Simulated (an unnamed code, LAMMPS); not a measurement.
# Settings and their price: glassy 48SiO2-22Al2O3-15ZnO-15BaO (mol %) (126 atoms)

Density of this cell: 3.49 g/cm³. The cell holds 126 atoms: 19 Si, 18 Al, 6 Zn, 6 Ba and 77 O. Cell: a = 11.817 Å, b = 11.817 Å, c = 11.817 Å, α = 90.0°, β = 90.0°, γ = 90.0°. 126 atoms (19 Si, 18 Al, 6 Zn, 6 Ba, 77 O) placed at random at 3.28 g/cm³, melted at 4000 K for 10 ps at fixed volume with the Morse and Coulomb pair potential with partial charges (Pedone, Malavasi, Menziani, Cormack and Segre, J. Phys. Chem. B 110, 11780 (2006)). Quenched from 4000 K to 300 K at 10 K/ps and fixed volume, held 10 ps at zero pressure, then minimised at fixed cell.

Geometry: as built.

Reference run: Kohn-Sham DFT, PBE, PAW (set soft_2), plane waves (unnamed code), cutoff 420 eV, Γ point, fermi-dirac smearing of 0.025 eV.

```
r.m.s. force component                           : 0.8156 eV/Å
pressure                                         : 7.908 GPa
gap (highest filled to lowest empty level) : 3.415 eV
SCF cycles                                       : 10
time                                             : 2 min on 8 threads of Arm Neoverse N1, shared host
```

Q: Estimate how much each variant changes the results, and its time and memory.
- functional HSE06
- cutoff 500 eV
- support functions low
- k-mesh 2×2×2
- functional LDA
- dispersion D3(BJ)

Each row is set against the plane-wave reference (Kohn-Sham DFT, PBE, PAW (set soft_2), plane waves; r.m.s. force component 0.816 eV/Å). Energies are set beside the reference only for runs with its functional, potentials and electron count. The program adds a Pulay correction for the finite basis to its stress, so pressure follows the cutoff otherwise than in a code without one. Times are for 8 threads of Arm Neoverse N1, shared host. The reference's time includes grids, which some other runs skip.

```tsv
run	Δ force, r.m.s. (meV/Å)	share of r.m.s. force (%)	Δ energy (meV/atom)	Δ pressure (GPa)	Δ gap (eV)	cycles	time	host memory (GiB)
reference	-	-	-	-	-	10	2 min	2.5
functional HSE06	154	18.9	-	-4.52	1.67	17	20 min	6.8
cutoff 500 eV	0.776	0.0952	-3.33	0.0132	0.0012	10	57 s	3.2
support functions low	0.904	0.111	-4.89	0.0081	5.0e-4	17	4.7 min	4.6
k-mesh 2×2×2	1.90	0.233	-0.547	0.0064	0.0021	10	8 min	12
functional LDA	151	18.5	-	-7.97	-0.157	10	37 s	2.4
dispersion D3(BJ)	8.12	0.995	-	-2.15	0	10	37 s	2.6
```

Among the changes of functional, dispersion, potentials or spin set against this reference, functional HSE06 moves the forces most, by 154 meV/Å r.m.s. (19 %). Among numerical settings the force difference runs from 0.78 meV/Å (cutoff 500 eV) to 1.9 meV/Å (k-mesh 2×2×2). At 126 atoms the run with support functions low takes roughly 2.3 times the time of plane waves (whose run also made extra analyses, so the like-for-like ratio is larger), in 17 SCF cycles against 10. Differences between support functions and plane waves include what basis error the plane-wave run still has. The gap changes by +1.67 eV with HSE06. 

[Logs are printed without paths, hosts, clocks, repeated set-up lines and the standing remarks that a program may print on its own settings, such as how far it seeks lower states.]

[Hosts, paths, dates, database ids (printed as entryN), source tags and the programs' standing remarks are cut or masked in the printed files.]
